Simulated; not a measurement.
## The substitutional impurity Cl_N in GaN (F-43m) at charge +2

How does the lattice of GaN (F-43m) respond to Cl_N at charge +2, and which states lie at the filling edge? The model is a cell of 54 host atoms with 1 N taken out and 1 Cl put in.

Method: plane-wave PAW DFT, r2SCAN and PBEsol; relaxation and single points of a defect supercell at fixed charge in a uniform background.

Most raw output is cut from this account.

### 1. The structure

The cell holds 54 atoms: 27 Ga, 26 N and 1 Cl. Its edges and angles: a = 9.542 Å, b = 9.542 Å, c = 9.542 Å, α = 60.0°, β = 60.0°, γ = 60.0°. It derives from GaN (space group F-43m). Nearest the centre at fractional (0.417, 0.417, 0.417): Cl28 at 0.00 Å, Ga45 at 1.95 Å, Ga33 at 1.95 Å, Ga29 at 1.95 Å, Ga27 at 1.95 Å, N46 at 3.18 Å, N34 at 3.18 Å, N44 at 3.18 Å. The cell carries charge +2.

Coordinates:

```xyz
54
Lattice="0.0000 6.7473 6.7473 6.7473 0.0000 6.7473 6.7473 6.7473 0.0000" Properties=species:S:1:pos:R:3 pbc="T T T"
Ga    0.0000    0.0000    0.0000
N     1.1245    1.1245    1.1245
Ga    2.2491    2.2491    0.0000
N     3.3736    3.3736    1.1245
Ga    4.4982    4.4982    0.0000
N     5.6227    5.6227    1.1245
Ga    2.2491    0.0000    2.2491
N     3.3736    1.1245    3.3736
Ga    4.4982    2.2491    2.2491
N     5.6227    3.3736    3.3736
Ga    6.7473    4.4982    2.2491
N     7.8718    5.6227    3.3736
Ga    4.4982    0.0000    4.4982
N     5.6227    1.1245    5.6227
Ga    6.7473    2.2491    4.4982
N     7.8718    3.3736    5.6227
Ga    8.9964    4.4982    4.4982
N    10.1209    5.6227    5.6227
Ga    0.0000    2.2491    2.2491
N     1.1245    3.3736    3.3736
Ga    2.2491    4.4982    2.2491
N     3.3736    5.6227    3.3736
Ga    4.4982    6.7473    2.2491
N     5.6227    7.8718    3.3736
Ga    2.2491    2.2491    4.4982
N     3.3736    3.3736    5.6227
Ga    4.4982    4.4982    4.4982
Cl    5.6227    5.6227    5.6227
Ga    6.7473    6.7473    4.4982
N     7.8718    7.8718    5.6227
Ga    4.4982    2.2491    6.7473
N     5.6227    3.3736    7.8718
Ga    6.7473    4.4982    6.7473
N     7.8718    5.6227    7.8718
Ga    8.9964    6.7473    6.7473
N    10.1209    7.8718    7.8718
Ga    0.0000    4.4982    4.4982
N     1.1245    5.6227    5.6227
Ga    2.2491    6.7473    4.4982
N     3.3736    7.8718    5.6227
Ga    4.4982    8.9964    4.4982
N     5.6227   10.1209    5.6227
Ga    2.2491    4.4982    6.7473
N     3.3736    5.6227    7.8718
Ga    4.4982    6.7473    6.7473
N     5.6227    7.8718    7.8718
Ga    6.7473    8.9964    6.7473
N     7.8718   10.1209    7.8718
Ga    4.4982    4.4982    8.9964
N     5.6227    5.6227   10.1209
Ga    6.7473    6.7473    8.9964
N     7.8718    7.8718   10.1209
Ga    8.9964    8.9964    8.9964
N    10.1209   10.1209   10.1209
```

Known beforehand: the electronic dielectric constant, 6.00, and the static one, 10.56, computed on the host (DFPT, PBEsol, on the r2SCAN cell), and a cell off the functional's own equilibrium shifts the ionic part.

The cell's shortest repeat is 9.5 Å.

### 2. Relaxation, r2SCAN

Random displacements of about 0.05 Å break the site symmetry at the start, so that the relaxation can reach a distorted minimum if there is one. Forces are taken on a 2×2×2 shifted mesh. The cell holds 2 electrons fewer than the neutral one, with a uniform background that keeps it neutral on the whole.

File qp2.relax/input.yaml:

```yaml
crystal:
  lattice:
    - [0.0, 6.74729083, 6.74729083]
    - [6.74729083, 0.0, 6.74729083]
    - [6.74729083, 6.74729083, 0.0]
  atoms:
    - { symbol: Ga, position: [0.0, 0.0, 0.0] }
    - { symbol: "N", position: [0.08333333, 0.08333333, 0.08333333] }
    - { symbol: Ga, position: [0.0, 0.0, 0.33333333] }
    - { symbol: "N", position: [0.08333333, 0.08333333, 0.41666667] }
    - { symbol: Ga, position: [0.0, 0.0, 0.66666667] }
    - { symbol: "N", position: [0.08333333, 0.08333333, 0.75] }
    - { symbol: Ga, position: [0.0, 0.33333333, 0.0] }
    - { symbol: "N", position: [0.08333333, 0.41666667, 0.08333333] }
    - { symbol: Ga, position: [0.0, 0.33333333, 0.33333333] }
    - { symbol: "N", position: [0.08333333, 0.41666667, 0.41666667] }
    - { symbol: Ga, position: [0.0, 0.33333333, 0.66666667] }
    - { symbol: "N", position: [0.08333333, 0.41666667, 0.75] }
    - { symbol: Ga, position: [0.0, 0.66666667, 0.0] }
    - { symbol: "N", position: [0.08333333, 0.75, 0.08333333] }
    - { symbol: Ga, position: [0.0, 0.66666667, 0.33333333] }
    - { symbol: "N", position: [0.08333333, 0.75, 0.41666667] }
    - { symbol: Ga, position: [0.0, 0.66666667, 0.66666667] }
    - { symbol: "N", position: [0.08333333, 0.75, 0.75] }
    - { symbol: Ga, position: [0.33333333, 0.0, 0.0] }
    - { symbol: "N", position: [0.41666667, 0.08333333, 0.08333333] }
    - { symbol: Ga, position: [0.33333333, 0.0, 0.33333333] }
    - { symbol: "N", position: [0.41666667, 0.08333333, 0.41666667] }
    - { symbol: Ga, position: [0.33333333, 0.0, 0.66666667] }
    - { symbol: "N", position: [0.41666667, 0.08333333, 0.75] }
    - { symbol: Ga, position: [0.33333333, 0.33333333, 0.0] }
    - { symbol: "N", position: [0.41666667, 0.41666667, 0.08333333] }
    - { symbol: Ga, position: [0.33333333, 0.33333333, 0.33333333] }
    - { symbol: Cl, position: [0.41666667, 0.41666667, 0.41666667] }
    - { symbol: Ga, position: [0.33333333, 0.33333333, 0.66666667] }
    - { symbol: "N", position: [0.41666667, 0.41666667, 0.75] }
    - { symbol: Ga, position: [0.33333333, 0.66666667, 0.0] }
    - { symbol: "N", position: [0.41666667, 0.75, 0.08333333] }
    - { symbol: Ga, position: [0.33333333, 0.66666667, 0.33333333] }
    - { symbol: "N", position: [0.41666667, 0.75, 0.41666667] }
    - { symbol: Ga, position: [0.33333333, 0.66666667, 0.66666667] }
    - { symbol: "N", position: [0.41666667, 0.75, 0.75] }
    - { symbol: Ga, position: [0.66666667, 0.0, 0.0] }
    - { symbol: "N", position: [0.75, 0.08333333, 0.08333333] }
    - { symbol: Ga, position: [0.66666667, 0.0, 0.33333333] }
    - { symbol: "N", position: [0.75, 0.08333333, 0.41666667] }
    - { symbol: Ga, position: [0.66666667, 0.0, 0.66666667] }
    - { symbol: "N", position: [0.75, 0.08333333, 0.75] }
    - { symbol: Ga, position: [0.66666667, 0.33333333, 0.0] }
    - { symbol: "N", position: [0.75, 0.41666667, 0.08333333] }
    - { symbol: Ga, position: [0.66666667, 0.33333333, 0.33333333] }
    - { symbol: "N", position: [0.75, 0.41666667, 0.41666667] }
    - { symbol: Ga, position: [0.66666667, 0.33333333, 0.66666667] }
    - { symbol: "N", position: [0.75, 0.41666667, 0.75] }
    - { symbol: Ga, position: [0.66666667, 0.66666667, 0.0] }
    - { symbol: "N", position: [0.75, 0.75, 0.08333333] }
    - { symbol: Ga, position: [0.66666667, 0.66666667, 0.33333333] }
    - { symbol: "N", position: [0.75, 0.75, 0.41666667] }
    - { symbol: Ga, position: [0.66666667, 0.66666667, 0.66666667] }
    - { symbol: "N", position: [0.75, 0.75, 0.75] }
  host:
    repeats: [3, 3, 3]
    atoms:
      - { symbol: Ga, position: [0.0, 0.0, 0.0] }
      - { symbol: "N", position: [0.25, 0.25, 0.25] }
total_charge: 2
basis:
  ecutwfc: 500
  xc_grid: 2
hamiltonian:
  xc: r2scan
  pseudopotentials: { kind: paw, paw: { folder: soft_1 } }
kpoints:
  mp_grid: { grid: [2, 2, 2], shift: [0.5, 0.5, 0.5] }
scf:
  occupations: { method: fixed }
  max_iter: 100
output:
  forces: true
  charged_corrections:
    epsilon: 6.0
    static_epsilon: 10.56
    defect_position: [0.416667, 0.416667, 0.416667]
relax:
  f_tol: 0.02
  max_steps: 80
  random_displacement: { amplitude: 0.05, seed: 5434 }
checkpoint:
  write: "../qp2.relax.run"
  compress: false
  write_wavefunctions: true
  write_every: 100000
```

The run is started by

```
$ dft run input.yaml --threads 4 --pin off --max-ram 15073MiB --backend cpu --events-out ev --progress --plain --runs-dir out
```

Wall time 6.5 min (4 threads of Intel Xeon Platinum 8259CL at 2.50GHz (Skylake/Cascade Lake), shared host); peak memory 5.3 GiB; 24 min of CPU time.

The steps of the relaxation:

| step | energy less that of the first step (eV) | largest force component (eV/Å) |
| --- | --- | --- |
| 1 | 0.0000 | 8.1375 |
| 2 | -6.5849 | 3.3625 |
| 3 | -8.7961 | 0.8104 |
| 4 | -8.9297 | 0.0830 |
| 5 | -8.9319 | 0.0019 |
| 6 | -8.9319 | 0.0019 |

The atoms that moved most (Å, from the sites as typed, ahead of the random displacement, the mean shift of all atoms taken out):

| atom | dx | dy | dz | length |
| --- | --- | --- | --- | --- |
| Ga33 | 0.217 | -0.217 | 0.217 | 0.375 |
| Ga29 | 0.217 | 0.217 | -0.216 | 0.375 |
| Ga45 | -0.216 | 0.217 | 0.217 | 0.375 |
| Ga27 | -0.217 | -0.217 | -0.216 | 0.375 |
| N34 | 0.015 | 0.014 | 0.015 | 0.026 |
| N30 | 0.015 | 0.015 | 0.014 | 0.026 |
| N26 | -0.015 | -0.015 | 0.014 | 0.026 |
| N46 | 0.014 | 0.015 | 0.015 | 0.026 |

The largest force component ends at 0.0019 eV/Å, within the tolerance of 0.02 eV/Å. The energy fell by 8.93 eV, counted from the randomly displaced start.

Neighbours of Cl28 at the end:

| atom | distance (Å) |
| --- | --- |
| Ga27 | 2.323 |
| Ga33 | 2.323 |
| Ga45 | 2.323 |
| Ga29 | 2.323 |
| N10 | 3.202 |
| N26 | 3.202 |
| N16 | 3.202 |
| N22 | 3.202 |
| N12 | 3.202 |
| N32 | 3.202 |
| N44 | 3.202 |
| N40 | 3.202 |
| N24 | 3.202 |
| N34 | 3.202 |
| N46 | 3.202 |
| N30 | 3.202 |

### 3. Single point

This run also reports how far each state near the gap is spread.

File qp2.point/input.yaml:

```yaml
crystal:
  checkpoint: "../qp2.relax.run"
  host: checkpoint
total_charge: 2
basis:
  ecutwfc: 500
  xc_grid: 2
hamiltonian:
  xc: r2scan
  pseudopotentials: { kind: paw, paw: { folder: soft_1 } }
kpoints:
  mp_grid: { grid: [2, 2, 2], shift: [0.5, 0.5, 0.5] }
scf:
  occupations: { method: fixed }
  max_iter: 100
output:
  forces: true
  eigenvalues: true
  charged_corrections:
    epsilon: 6.0
    static_epsilon: 10.56
    defect_position: [0.416667, 0.416667, 0.416667]
  eigenstates: { localisation: true }
  populations: true
checkpoint:
  read: "../qp2.relax.run"
  write: "../qp2.point.run"
  compress: false
  write_wavefunctions: false
  write_every: 100000
```

Wall time 55 s (4 threads); peak memory 4.2 GiB.

States next to the filling edge at the first k-point, on the run's own zero (eigenstates.tsv). The participation number counts the atoms that a state is spread over, of 54; bands count from 0.

| spin | band | energy (eV) | occupation | participation | largest share on | share |
| --- | --- | --- | --- | --- | --- | --- |
| both | 237 | 8.853 | 2.00 | 33.3 | N32 | 0.04 |
| both | 238 | 8.873 | 2.00 | 26.3 | N54 | 0.08 |
| both | 239 | 9.072 | 2.00 | 35.1 | N38 | 0.04 |
| both | 240 | 9.073 | 2.00 | 35.1 | N6 | 0.04 |
| both | 241 | 9.545 | 2.00 | 30.4 | N6 | 0.05 |
| both | 242 | 9.545 | 2.00 | 30.4 | N52 | 0.05 |
| both | 243 | 12.422 | 0.00 | 52.5 | N2 | 0.03 |
| both | 244 | 13.800 | 0.00 | 36.9 | Ga27 | 0.08 |
| both | 245 | 14.022 | 0.00 | 33.4 | Ga33 | 0.07 |
| both | 246 | 14.022 | 0.00 | 33.4 | Ga45 | 0.09 |
| both | 247 | 14.145 | 0.00 | 44.4 | Ga27 | 0.06 |

Under r2SCAN at the first k-point of a 2×2×2 shifted mesh, the highest filled state is spread over 30 of 54 atoms, and the lowest empty one, 2.88 eV above it, is spread over 52 of 54 atoms.

Valence electrons by atom (Löwdin), nearest atoms first, with the excess over far atoms of the same element, which can also hold differences between inequivalent host sites (the log counts sites from 0):

| atom | distance from the centre (Å) | electrons | excess |
| --- | --- | --- | --- |
| Cl28 | 0.01 | 6.874 | - |
| Ga27 | 2.32 | 12.172 | 0.029 |
| Ga45 | 2.32 | 12.172 | 0.029 |
| Ga29 | 2.33 | 12.172 | 0.029 |
| Ga33 | 2.33 | 12.172 | 0.029 |
| N22 | 3.20 | 5.789 | 0.001 |
| N26 | 3.20 | 5.789 | 0.001 |
| N40 | 3.20 | 5.789 | 0.001 |

### 4. Single point, PBEsol

PBEsol on the same structure is run to see how far the result rests on the functional, though not on the errors that semilocal functionals share.

File qp2.pbesol/input.yaml:

```yaml
crystal:
  checkpoint: "../qp2.relax.run"
  host: checkpoint
total_charge: 2
basis:
  ecutwfc: 420
  xc_grid: 2
hamiltonian:
  xc: pbesol
  pseudopotentials: { kind: paw, paw: { folder: soft_1 }, xc_functional: pbe }
kpoints:
  mp_grid: { grid: [2, 2, 2], shift: [0.5, 0.5, 0.5] }
scf:
  occupations: { method: fermi_dirac, width: 0.01 }
  max_iter: 100
output:
  forces: true
  eigenvalues: true
  charged_corrections:
    epsilon: 6.0
    static_epsilon: 10.56
    defect_position: [0.416667, 0.416667, 0.416667]
checkpoint:
  write: "../qp2.pbesol.run"
  compress: false
  write_wavefunctions: false
  write_every: 100000
```

The job ended after 56 s (4 threads; peak memory 3.3 GiB).

Under PBEsol at a 2×2×2 shifted mesh the largest force component on this structure is 0.06 eV/Å. Filled and empty levels lie 2.43 eV apart, against 2.88 eV under r2SCAN at the same k-points.

From the caveats of place-levels on the r2SCAN run of this state at a 2×2×2 shifted mesh, each cut to its opening words:

- charge +2: it parts from the run at its places by a charge that spreads by about 2.7 Å along one vector (1.3 Å or more is wide), by its potential at epsilon 6, taken for [...]
- charge +2: its alignment with the host at atomic sites is doubtful: the mean over the far sites moves by -0.2063 eV from their farther parts to their nearer, more than [...]

### 5. Results

- charge: +2
- total moment: none, the run has no spin polarisation
- energy gained in the first finished relaxation of this state as set up: 8.93 eV, from the randomly displaced start
- largest displacement from the ideal sites (r2SCAN): 0.38 Å
- neighbours of Cl28 (r2SCAN): Ga 2.32, Ga 2.32, Ga 2.32, Ga 2.32, N 3.20, N 3.20, N 3.20, N 3.20, N 3.20, N 3.20, N 3.20, N 3.20, N 3.20, N 3.20 Å
- move of Cl28 off its site: 0.00 Å
- highest filled state at the first k-point: spread over 30 of 54 atoms
- lowest empty state at the first k-point: 2.88 eV above it, spread over 52 of 54 atoms

In words: At charge +2 the cell relaxes by 8.93 eV from its start (a figure that depends in part on that start) in its first finished relaxation; after the last one (r2SCAN) atoms stand up to 0.38 Å from the ideal sites; at the first k-point the highest filled state is spread over 30 of 54 atoms and the lowest empty one lies 2.88 eV above it. place-levels (r2SCAN) holds charge +2 at 0 μB, and puts (+2/+1) at 2.25 eV (with band filling) above the valence top, with a gap of 2.17 eV. The energy fell by 8.932 eV from the randomly displaced start; against the sites as typed, Ga33 ends farthest off, by 0.38 Å, once the mean shift is taken out. Against a neutral run at the same places, place-levels reads the difference in charge as wide (2.68 Å where it is widest against the cell, wide from 1.35 Å); the carrier so read can be that of either run. Limits: r2SCAN makes the gap too small and tends to spread out bound carriers.

[Logs are printed without paths, hosts, clocks, repeated set-up lines and the standing remarks that a program may print on its own settings, such as how far it seeks lower states.]

[Hosts, paths, dates, database ids (printed as entryN), source tags and the programs' standing remarks are cut or masked in the printed files.]

[A defect's name tells the site on which it was built; relaxed atoms can leave that site.]

[For some hosts the program warned that the k-mesh of the response run may be too coarse for force constants and the static dielectric constant; such warnings are not shown here.]
